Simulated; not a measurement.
**Charge state 0 of N_i (6-fold void) in AlN (F-43m)**

How does the lattice of AlN (F-43m) respond to N_i (6-fold void) at charge 0, and which states lie at the filling edge? The model is a cell of 54 host atoms with 1 N put in.

Method: plane-wave PAW DFT, r2SCAN; relaxation and single points of a defect supercell.

**1. The structure**

The cell holds 55 atoms: 27 Al and 28 N. Its edges and angles: a = 9.269 Å, b = 9.269 Å, c = 9.269 Å, α = 60.0°, β = 60.0°, γ = 60.0°. It derives from AlN (space group F-43m). Nearest the centre at fractional (0.875, 0.208, 0.208): N55 at 0.00 Å, N2 at 1.81 Å, Al3 at 1.81 Å, Al7 at 1.81 Å, N44 at 1.81 Å, N40 at 1.81 Å, Al45 at 1.81 Å, N38 at 2.84 Å.

As a file:

```xyz
55
Lattice="0.0000 6.5542 6.5542 6.5542 0.0000 6.5542 6.5542 6.5542 0.0000" Properties=species:S:1:pos:R:3 pbc="T T T"
Al    0.0000    0.0000    0.0000
N     1.0924    1.0924    1.0924
Al    2.1847    2.1847    0.0000
N     3.2771    3.2771    1.0924
Al    4.3695    4.3695    0.0000
N     5.4618    5.4618    1.0924
Al    2.1847    0.0000    2.1847
N     3.2771    1.0924    3.2771
Al    4.3695    2.1847    2.1847
N     5.4618    3.2771    3.2771
Al    6.5542    4.3695    2.1847
N     7.6466    5.4618    3.2771
Al    4.3695    0.0000    4.3695
N     5.4618    1.0924    5.4618
Al    6.5542    2.1847    4.3695
N     7.6466    3.2771    5.4618
Al    8.7389    4.3695    4.3695
N     9.8313    5.4618    5.4618
Al    0.0000    2.1847    2.1847
N     1.0924    3.2771    3.2771
Al    2.1847    4.3695    2.1847
N     3.2771    5.4618    3.2771
Al    4.3695    6.5542    2.1847
N     5.4618    7.6466    3.2771
Al    2.1847    2.1847    4.3695
N     3.2771    3.2771    5.4618
Al    4.3695    4.3695    4.3695
N     5.4618    5.4618    5.4618
Al    6.5542    6.5542    4.3695
N     7.6466    7.6466    5.4618
Al    4.3695    2.1847    6.5542
N     5.4618    3.2771    7.6466
Al    6.5542    4.3695    6.5542
N     7.6466    5.4618    7.6466
Al    8.7389    6.5542    6.5542
N     9.8313    7.6466    7.6466
Al    0.0000    4.3695    4.3695
N     1.0924    5.4618    5.4618
Al    2.1847    6.5542    4.3695
N     3.2771    7.6466    5.4618
Al    4.3695    8.7389    4.3695
N     5.4618    9.8313    5.4618
Al    2.1847    4.3695    6.5542
N     3.2771    5.4618    7.6466
Al    4.3695    6.5542    6.5542
N     5.4618    7.6466    7.6466
Al    6.5542    8.7389    6.5542
N     7.6466    9.8313    7.6466
Al    4.3695    4.3695    8.7389
N     5.4618    5.4618    9.8313
Al    6.5542    6.5542    8.7389
N     7.6466    7.6466    9.8313
Al    8.7389    8.7389    8.7389
N     9.8313    9.8313    9.8313
N     2.7309    7.1004    7.1004
```

The host's dielectric constants go in as inputs: 4.64 for the electrons alone, 8.51 with the ions, computed on the host (DFPT, PBEsol, on the r2SCAN cell), and a cell off the functional's own equilibrium shifts the ionic part.

The cell's shortest repeat is 9.3 Å.

The run is spin-polarised, with the moment locked to 1 μB.

**2. Geometry, r2SCAN**

Each atom starts 0.05 Å or so off its site in a random direction: a symmetric start keeps its symmetry, and would miss off-centre moves and Jahn–Teller distortions. Forces are taken at one point at (¼, ¼, ¼). The electron count is odd, so at least one spin is unpaired; this run locks the moment at 1 μB.

q0_M1.relax/input.yaml

```yaml
crystal:
  lattice:
    - [0.0, 6.55418986, 6.55418986]
    - [6.55418986, 0.0, 6.55418986]
    - [6.55418986, 6.55418986, 0.0]
  atoms:
    - { symbol: Al, position: [0.0, 0.0, 0.0] }
    - { symbol: "N", position: [0.08333333, 0.08333333, 0.08333333] }
    - { symbol: Al, position: [0.0, 0.0, 0.33333333] }
    - { symbol: "N", position: [0.08333333, 0.08333333, 0.41666667] }
    - { symbol: Al, position: [0.0, 0.0, 0.66666667] }
    - { symbol: "N", position: [0.08333333, 0.08333333, 0.75] }
    - { symbol: Al, position: [0.0, 0.33333333, 0.0] }
    - { symbol: "N", position: [0.08333333, 0.41666667, 0.08333333] }
    - { symbol: Al, position: [0.0, 0.33333333, 0.33333333] }
    - { symbol: "N", position: [0.08333333, 0.41666667, 0.41666667] }
    - { symbol: Al, position: [0.0, 0.33333333, 0.66666667] }
    - { symbol: "N", position: [0.08333333, 0.41666667, 0.75] }
    - { symbol: Al, position: [0.0, 0.66666667, 0.0] }
    - { symbol: "N", position: [0.08333333, 0.75, 0.08333333] }
    - { symbol: Al, position: [0.0, 0.66666667, 0.33333333] }
    - { symbol: "N", position: [0.08333333, 0.75, 0.41666667] }
    - { symbol: Al, position: [0.0, 0.66666667, 0.66666667] }
    - { symbol: "N", position: [0.08333333, 0.75, 0.75] }
    - { symbol: Al, position: [0.33333333, 0.0, 0.0] }
    - { symbol: "N", position: [0.41666667, 0.08333333, 0.08333333] }
    - { symbol: Al, position: [0.33333333, 0.0, 0.33333333] }
    - { symbol: "N", position: [0.41666667, 0.08333333, 0.41666667] }
    - { symbol: Al, position: [0.33333333, 0.0, 0.66666667] }
    - { symbol: "N", position: [0.41666667, 0.08333333, 0.75] }
    - { symbol: Al, position: [0.33333333, 0.33333333, 0.0] }
    - { symbol: "N", position: [0.41666667, 0.41666667, 0.08333333] }
    - { symbol: Al, position: [0.33333333, 0.33333333, 0.33333333] }
    - { symbol: "N", position: [0.41666667, 0.41666667, 0.41666667] }
    - { symbol: Al, position: [0.33333333, 0.33333333, 0.66666667] }
    - { symbol: "N", position: [0.41666667, 0.41666667, 0.75] }
    - { symbol: Al, position: [0.33333333, 0.66666667, 0.0] }
    - { symbol: "N", position: [0.41666667, 0.75, 0.08333333] }
    - { symbol: Al, position: [0.33333333, 0.66666667, 0.33333333] }
    - { symbol: "N", position: [0.41666667, 0.75, 0.41666667] }
    - { symbol: Al, position: [0.33333333, 0.66666667, 0.66666667] }
    - { symbol: "N", position: [0.41666667, 0.75, 0.75] }
    - { symbol: Al, position: [0.66666667, 0.0, 0.0] }
    - { symbol: "N", position: [0.75, 0.08333333, 0.08333333] }
    - { symbol: Al, position: [0.66666667, 0.0, 0.33333333] }
    - { symbol: "N", position: [0.75, 0.08333333, 0.41666667] }
    - { symbol: Al, position: [0.66666667, 0.0, 0.66666667] }
    - { symbol: "N", position: [0.75, 0.08333333, 0.75] }
    - { symbol: Al, position: [0.66666667, 0.33333333, 0.0] }
    - { symbol: "N", position: [0.75, 0.41666667, 0.08333333] }
    - { symbol: Al, position: [0.66666667, 0.33333333, 0.33333333] }
    - { symbol: "N", position: [0.75, 0.41666667, 0.41666667] }
    - { symbol: Al, position: [0.66666667, 0.33333333, 0.66666667] }
    - { symbol: "N", position: [0.75, 0.41666667, 0.75] }
    - { symbol: Al, position: [0.66666667, 0.66666667, 0.0] }
    - { symbol: "N", position: [0.75, 0.75, 0.08333333] }
    - { symbol: Al, position: [0.66666667, 0.66666667, 0.33333333] }
    - { symbol: "N", position: [0.75, 0.75, 0.41666667] }
    - { symbol: Al, position: [0.66666667, 0.66666667, 0.66666667] }
    - { symbol: "N", position: [0.75, 0.75, 0.75] }
    - { symbol: "N", position: [0.875, 0.208333, 0.208333] }
  host:
    repeats: [3, 3, 3]
    atoms:
      - { symbol: Al, position: [0.0, 0.0, 0.0] }
      - { symbol: "N", position: [0.25, 0.25, 0.25] }
basis:
  ecutwfc: 500
  xc_grid: 2
hamiltonian:
  xc: r2scan
  pseudopotentials: { kind: paw, paw: { folder: soft_1 } }
kpoints:
  mp_grid: { grid: [1, 1, 1], shift: [0.25, 0.25, 0.25] }
magnetization:
  spin_polarized: true
  initial_magnetization: 1
  spin_locking: { lock_magnetization: hard }
scf:
  occupations: { method: fixed }
  max_iter: 100
output:
  forces: true
  charged_corrections:
    epsilon: 4.64
    static_epsilon: 8.51
    defect_position: [0.875, 0.208333, 0.208333]
relax:
  f_tol: 0.02
  max_steps: 80
  random_displacement: { amplitude: 0.05, seed: 8680 }
checkpoint:
  write: "../q0_M1.relax.run"
  compress: false
  write_wavefunctions: true
  write_every: 100000
```

Launch:

```bash
$ dft run input.yaml --threads 4 --pin off --max-ram 7536MiB --backend cpu --events-out ev --progress --plain --runs-dir out
```

Numbers of over 12 decimals in the logs are rounded to 6 here.

The log of the run:

```text
[... repeated set-up lines and file paths are left out, and long positions are rounded to six places ...]
Warning: This run holds its total moment fixed (magnetization.spin_locking.lock_magnetization: hard) and mixes its density by anderson or broyden (scf.mixing.algorithm, typed or taken by auto). [...]
Engine: dft, x86_64-unknown-linux-gnu
Pseudopotentials: kind: paw
Pseudopotential: Al, paw, valence charge 3, recommended cutoff 500 eV (meta_gga), soft_1/Al.paw
Pseudopotential: N, paw, valence charge 5, recommended cutoff 500 eV (meta_gga), soft_1/N.paw
Functional definition: r2SCAN
  parameter k0 = 0.174
  parameter k1 = 0.065
  parameter a1 = 4.9479
  exchange = r2scan_x(k0 = k0, k1 = k1, a1 = a1)
  correlation = r2scan_c
Crystal: 55 atoms, lattice volume = 563.102 Å³
Basis set: ecut = 500 eV, 14331 PW (Γ), exchange–correlation on 144×144×144 points (8 copies of the dense FFT grid, shifted against one another)
Bands: 166, of which v1, the nominal top of the filled ones, is band 111 counted from 1 (110 counted from 0)
Symmetry: 1 space group operations
k-points: 1
Non-local potential: Al, projectors of the file, l = 0: 2, l = 1: 2, l = 2: 1
Non-local potential: N, projectors of the file, l = 0: 2, l = 1: 2, l = 2: 1
PAW form: soft (Blöchl's): semilocal exchange-correlation on the pseudo side does not see the compensation charge
PAW frozen core: Al, regenerated for the run's functional (the file was generated under x = pbe(κ = 0.804, μ = 0.219515), c = pbe(β = 0.066725))
PAW frozen core: N, regenerated for the run's functional (the file was generated under x = pbe(κ = 0.804, μ = 0.219515), c = pbe(β = 0.066725))
PAW one-centre angular grid: Al, 302 points (default); XC on 160 Gauss nodes
PAW one-centre angular grid: N, 302 points (default); XC on 160 Gauss nodes
Initial density: superposition of atomic densities (chi_scale 0.1, normalization cell, long waves kept (reshape's long-wave potential 0.17 eV rms))
Starting moments: Σ|m| = 1 μB on 55 of 55 sites
Initial wavefunctions: pseudopotential atomic-orbital guess
Functional: x = r2scan, c = r2scan; τ floored in thin density (d = 2e-4 eV/Å³)
SCF iter   1: F=—  HF=-25466.309348 eV  |F-HF|=—  |Δ(HF+E_count)|=         —  Δρ=6.90e-2 (↑6.90e-2 ↓6.88e-2)  dr2=1.29e2  dr2_τ=3.78e0  dr2_m=3.30e-1  M=1.000 μB ∫|m|=1.011 μB  β_m=1.20  ethr=3.10e-3  ⟨swp⟩=5.0  Hψ=1064  notcnv=0  defer=106
preconditioner: auto → Resta (q_TF=auto, 2.334 Å⁻¹)  ε∞=3.3  [insulator: Δε(μ)=0.520 eV  Ē_g=15.302 eV  n_scr=112 (ndim 8)  ℏωp=23.3 eV  f_vac=0.000  ε∞_Penn≈3.3]
spin=Collinear: Resta preconditioning applied to the charge; magnetization (m = ρ↑ − ρ↓) channel mixes plain (no charge-response kernel on spin).
SCF iter   2: F=—  HF=-25441.482608 eV  |F-HF|=—  |Δ(HF+E_count)|=    2.48e1  Δρ=3.60e-2 (↑3.60e-2 ↓3.58e-2)  dr2=3.52e1  dr2_τ=2.89e-1  dr2_m=2.29e-3  M=1.000 μB ∫|m|=1.123 μB  β_m=1.20  ethr=3.10e-3  ⟨swp⟩=3.0  Hψ=583  notcnv=0  defer=107  κ⁻¹=1.0e0(r=1)
SCF iter   3: F=—  HF=-25437.543460 eV  |F-HF|=—  |Δ(HF+E_count)|=    3.94e0  Δρ=1.80e-2 (↑1.80e-2 ↓1.80e-2)  dr2=4.47e0  dr2_τ=4.71e-2  dr2_m=2.57e-3  M=1.000 μB ∫|m|=1.158 μB  β_m=1.20  ethr=3.10e-3  ⟨swp⟩=3.0  Hψ=524  notcnv=0  defer=105  κ⁻¹=6.2e-2(r=2)
SCF iter   4: F=—  HF=-25438.041842 eV  |F-HF|=—  |Δ(HF+E_count)|=   4.98e-1  Δρ=1.19e-2 (↑1.19e-2 ↓1.19e-2)  dr2=1.59e0  dr2_τ=2.31e-2  dr2_m=3.61e-4  M=1.000 μB ∫|m|=1.150 μB  β_m=1.20  ethr=2.02e-3  ⟨swp⟩=2.0  Hψ=293  notcnv=0  defer=107  κ⁻¹=6.1e-3(r=3)
SCF iter   5: F=—  HF=-25438.198067 eV  |F-HF|=—  |Δ(HF+E_count)|=   1.56e-1  Δρ=1.67e-3 (↑1.45e-3 ↓1.67e-3)  dr2=2.84e-2  dr2_τ=8.13e-4  dr2_m=1.20e-3  M=1.000 μB ∫|m|=1.136 μB  β_m=1.20  ethr=7.18e-4  ⟨swp⟩=2.0  Hψ=238  notcnv=0  defer=105  κ⁻¹=1.6e-4(r=4)
SCF iter   6: F=—  HF=-25438.204054 eV  |F-HF|=—  |Δ(HF+E_count)|=   5.99e-3  Δρ=9.01e-4 (↑9.01e-4 ↓8.84e-4)  dr2=9.48e-3  dr2_τ=1.58e-4  dr2_m=1.09e-4  M=1.000 μB ∫|m|=1.141 μB  β_m=1.20  ethr=1.28e-5  ⟨swp⟩=3.0  Hψ=459  notcnv=0  defer=107  κ⁻¹=1.3e-4(r=5)
SCF iter   7: F=—  HF=-25438.205728 eV  |F-HF|=—  |Δ(HF+E_count)|=   1.67e-3  Δρ=4.97e-4 (↑4.82e-4 ↓4.97e-4)  dr2=3.18e-3  dr2_τ=4.49e-5  dr2_m=2.64e-5  M=1.000 μB ∫|m|=1.141 μB  β_m=1.20  ethr=4.29e-6  ⟨swp⟩=2.0  Hψ=529  notcnv=0  defer=107  κ⁻¹=1.5e-5(r=6)
SCF iter   8: F=—  HF=-25438.206479 eV  |F-HF|=—  |Δ(HF+E_count)|=   7.51e-4  Δρ=1.63e-4 (↑1.63e-4 ↓1.62e-4)  dr2=4.07e-4  dr2_τ=7.18e-6  dr2_m=8.74e-6  M=1.000 μB ∫|m|=1.139 μB  β_m=1.20  ethr=1.44e-6  ⟨swp⟩=2.0  Hψ=457  notcnv=0  defer=107  κ⁻¹=4.7e-6(r=7)
SCF iter   9: F=—  HF=-25438.206667 eV  |F-HF|=—  |Δ(HF+E_count)|=   1.87e-4  Δρ=6.41e-5 (↑6.41e-5 ↓6.34e-5)  dr2=7.48e-5  dr2_τ=9.75e-7  dr2_m=5.66e-7  M=1.000 μB ∫|m|=1.139 μB  β_m=1.20  ethr=1.84e-7  ⟨swp⟩=2.0  Hψ=397  notcnv=0  defer=107  κ⁻¹=4.9e-7(r=8)
SCF iter  10: F=—  HF=-25438.206668 eV  |F-HF|=—  |Δ(HF+E_count)|=   9.36e-7  Δρ=3.45e-5 (↑3.39e-5 ↓3.45e-5)  dr2=1.76e-5  dr2_τ=3.06e-7  dr2_m=1.09e-7  M=1.000 μB ∫|m|=1.139 μB  β_m=1.20  ethr=3.39e-8  ⟨swp⟩=2.0  Hψ=453  notcnv=0  defer=107  κ⁻¹=4.7e-7(r=8)
[...]
relax step   9: F+E_penalty+E_count = -25445.06272394 eV  Δ(F+E_penalty+E_count) = -6.562e-1 eV  max|allowed force component| = 1.539e0 eV/Å  Δτ_max = 0.2000 Å  (8 SCF iters, dr2 threshold 1.00e-4 eV, accepted)
relax step  10: F+E_penalty+E_count = -25445.26735840 eV  Δ(F+E_penalty+E_count) = -2.046e-1 eV  max|allowed force component| = 7.088e-1 eV/Å  Δτ_max = 0.2000 Å  (8 SCF iters, dr2 threshold 1.00e-4 eV, accepted)
relax step  11: F+E_penalty+E_count = -25445.20660483 eV  Δ(F+E_penalty+E_count) = +6.075e-2 eV  max|allowed force component| = 9.198e-1 eV/Å  Δτ_max = 0.1042 Å  (7 SCF iters, dr2 threshold 1.00e-4 eV, rejected (line search))
relax step  12: F+E_penalty+E_count = -25445.29132924 eV  Δ(F+E_penalty+E_count) = -2.397e-2 eV  max|allowed force component| = 9.977e-2 eV/Å  Δτ_max = 0.0521 Å  (10 SCF iters, accepted)
relax step  13: F+E_penalty+E_count = -25445.28740259 eV  Δ(F+E_penalty+E_count) = +3.927e-3 eV  max|allowed force component| = 2.009e-1 eV/Å  Δτ_max = 0.0579 Å  (8 SCF iters, dr2 threshold 6.22e-7 eV, rejected (line search))
relax step  14: F+E_penalty+E_count = -25445.29314920 eV  Δ(F+E_penalty+E_count) = -1.820e-3 eV  max|allowed force component| = 2.478e-2 eV/Å  Δτ_max = 0.0122 Å  (9 SCF iters, accepted)
[...]
relax step  15: F+E_penalty+E_count = -25445.29328527 eV  Δ(F+E_penalty+E_count) = -1.361e-4 eV  max|allowed force component| = 1.621e-2 eV/Å  Δτ_max = 0.0016 Å  (6 SCF iters, accepted)
NSCF: frozen V_eff on 1 k-points
the band table was solved once a step of the walk had ended and its energy, with any forces and stress, was formed, with the checks that follow a solve (1932 applications of the Hamiltonian). They found nothing against the state; [...]
iter 1 solved again at ethr=4.26e-11 eV; its pass at ethr=3.10e-3 eV (dr2=9.40e-8 eV) is discarded
SCF iter   1: F=—  HF=-25445.293285 eV  |F-HF|=—  |Δ(HF+E_count)|=         —  Δρ=2.34e-6 (↑2.25e-6 ↓2.34e-6)  dr2=9.40e-8  dr2_τ=6.91e-10  dr2_m=6.15e-10  M=1.000 μB ∫|m|=1.136 μB  β_m=1.20  ethr=4.26e-11  ⟨swp⟩=1.0  Hψ=922  notcnv=0
SCF iter   2: F=-25445.293285 eV  HF=-25445.293285 eV  |F-HF|=1.76e-9  |Δ(HF+E_count)|=   5.12e-9  Δρ=1.66e-6 (↑1.65e-6 ↓1.66e-6)  dr2=5.09e-8  dr2_τ=3.46e-10  dr2_m=2.31e-11  M=1.000 μB ∫|m|=1.136 μB  ethr=4.25e-11  ⟨swp⟩=3.0  Hψ=755  notcnv=0
SCF 16 converged in 2 iterations: F = -25445.293285 eV  dr2 = 5.09e-8
NSCF: frozen V_eff on 1 k-points
the band table was solved once a step of the walk had ended and its energy, with any forces and stress, was formed, with the checks that follow a solve (1301 applications of the Hamiltonian). They found nothing against the state; [...]
SCF converged after 2 iterations
Stability not checked: this state was not tested for a lower state beside it, because the mixer in use, unlike msr1, does not test its closes by its own steps (another_mixer; see scf.mixing.algorithm and scf.lower_state_search)
Magnetization: 1.0000 μB (111.0000 up, 110.0000 down)
Absolute magnetization: 1.1387 μB (∫|ρ↑−ρ↓|, with the PAW one-centre terms)
Spin contamination: 0.0059 ħ² per cell (⟨S²⟩ above its minimum at these occupations)
Per-site moments (μB) at R_I (Å): [(7.937552773485522e-6, 0.774534), (0.00480748, 0.764920), (-0.00225871, 0.774834), [... 52 left out ...]
Free energy (F): -25445.293285 eV
Harris-Foulkes:  -25445.293285 eV  (|F-HF|=1.76e-9)
Internal energy: -25445.293285 eV  (E = F + TS)
E sigma→0 (E₀):  -25445.293285 eV
Fermi energy:    8.229035 (↑ 8.013608, ↓ 8.229035) eV
--- Per-component energies (eV) ---
  E_band       = 334.718051
  E_kinetic    = 4415.287385
  E_local      = -5952.643841  (includes V_loc(G=0)·N_el)
  E_nonlocal   = 1215.121728
  E_hartree    = 2221.368925
  E_xc         = -2662.960732
  E_vxc        = -3271.313114  (∫ρ·V_xc dr)
  E_paw        = -16467.655374  (= ΣΔE_a)
  E_vpaw       = -689.150189  (= ΣTr[D̂ρ^β])
  E_aug_tail   = -0.000140  (compensation charges beyond the density's cutoff)
  E_vtau       = 174.678457  (kinetic-family band-sum trace: ∫τ·v_τ [+ j·A + Jᵃ·Aᵃ] dr)
  E_ewald      = -8211.360502
  E_core_change = -2.450733  (= ΣΔE_core)
  E_smearing   = -0.000000  (= −TS)
  E_closure    = 0.000000  (closes the sum)
  Σ components = -25445.293285   (vs F -25445.293285, Δ=0.00e0)
--- Forces (eV/Å), atoms counted from 1 ---
  atom   1  Al     0.00094188    -0.00028443     0.00045014
  atom   2  N      0.00211998    -0.00031331    -0.00280486
  atom   3  Al     0.00393641     0.00222852     0.00023986
  [... 3 atoms left out ...]
  atom   7  Al     0.00096785     0.00169574    -0.00167406
  [... 30 atoms left out ...]
  atom  38  N      0.00104202     0.00360754    -0.00140107
  atom  39  Al     0.00178291     0.00171594     0.00449609
  atom  40  N      0.00625404     0.00042674    -0.00210548
  [... 3 atoms left out ...]
  atom  44  N     -0.00149178    -0.00406760     0.00111172
  atom  45  Al     0.00328504     0.00324738    -0.00028788
  [... 9 atoms left out ...]
  atom  55  N     -0.01565569     0.00043186    -0.00268108
  max |Σ_I F_I| component: 3.06e-2 eV/Å
--- Band table (eV) ---
  k-point 0 ↑: bands = ["-12.6263", "-8.7475", "-8.0556", "-7.7198", [... 158 left out ...] "18.6133", "18.7378", "18.9245", "19.0033"]
  k-point 0 ↓: bands = ["-12.0611", "-8.7391", "-8.0464", "-7.6990", [... 158 left out ...] "18.6542", "18.7590", "18.9341", "19.0392"]
--- Relaxed structure (15 steps of the walk, 13 accepted, 0 SCFs on fresh bases) ---
  F+E_penalty+E_count = -25445.29328527 eV   max|allowed force component| = 1.621e-2 eV/Å
  atoms:
    - { symbol: Al, position: [0.003396, -0.001213, -0.002936] }
    - { symbol: N, position: [0.090607, 0.081067, 0.075618] }
    - { symbol: Al, position: [0.014036, -0.005062, 0.326344] }
    [... 3 atoms left out ...]
    - { symbol: Al, position: [-0.001497, 0.332144, -0.000315] }
    [... 30 atoms left out ...]
    - { symbol: N, position: [0.752002, 0.085145, 0.083427] }
    - { symbol: Al, position: [0.665330, -0.010868, 0.331689] }
    - { symbol: N, position: [0.770062, 0.008942, 0.445399] }
    [... 3 atoms left out ...]
    - { symbol: N, position: [0.749004, 0.433745, 0.066957] }
    - { symbol: Al, position: [0.650808, 0.388950, 0.309996] }
    [... 9 atoms left out ...]
    - { symbol: N, position: [0.790249, 0.170439, 0.343833] }
```

Elapsed: 5.2 min, on 4 threads of Intel Xeon Platinum 8259CL at 2.50GHz (Skylake/Cascade Lake), shared host; peak memory 1.9 GiB.

Relaxation path:

```tsv
step	energy less that of the first step (eV)	largest force component (eV/Å)
1	0.0000	6.5913
2	-2.7768	3.6697
3	-4.2490	1.1258
4	-4.6221	1.0903
5	-4.7942	0.8887
6	-5.1120	1.6741
7	-5.5778	1.8320
8	-6.1999	2.5076
9	-6.8561	1.5389
10	-7.0607	0.7088
11	-6.9999	0.9198
12	-7.0847	0.0998
13	-7.0807	0.2009
14	-7.0865	0.0248
15	-7.0866	0.0162
```

Relaxation steps 11, 13 were tried and not accepted.

The atoms that moved most (Å, from the sites as typed, ahead of the random displacement, the mean shift of all atoms taken out):

```tsv
atom	dx	dy	dz	length
N55	0.643	0.335	-0.803	1.082
N40	-0.296	0.322	-0.356	0.564
Al45	0.215	-0.255	0.261	0.423
N44	0.008	-0.111	0.106	0.154
N46	0.081	-0.028	0.083	0.120
Al41	0.017	0.075	-0.090	0.118
Al39	-0.079	-0.017	-0.079	0.113
Al3	-0.075	0.049	0.059	0.108
```

The largest force component ends at 0.0162 eV/Å, within the tolerance of 0.02 eV/Å. The energy fell by 7.09 eV, counted from the randomly displaced start.

Neighbours of N55 at the end:

```tsv
atom	distance (Å)
N40	1.363
Al45	1.739
Al3	1.878
Al39	2.538
N44	2.544
N46	2.606
Al41	2.645
N2	2.729
```

Among the atoms that came to bonding distance: N40–N55 1.36 Å (from 1.81).

(Part 1 of 2 ends here.)

[Logs are printed without paths, hosts, clocks, repeated set-up lines and the standing remarks that a program may print on its own settings, such as how far it seeks lower states.]

[Hosts, paths, dates, database ids (printed as entryN), source tags and the programs' standing remarks are cut or masked in the printed files.]

[A defect's name tells the site on which it was built; relaxed atoms can leave that site.]

[For some hosts the program warned that the k-mesh of the response run may be too coarse for force constants and the static dielectric constant; such warnings are not shown here.]
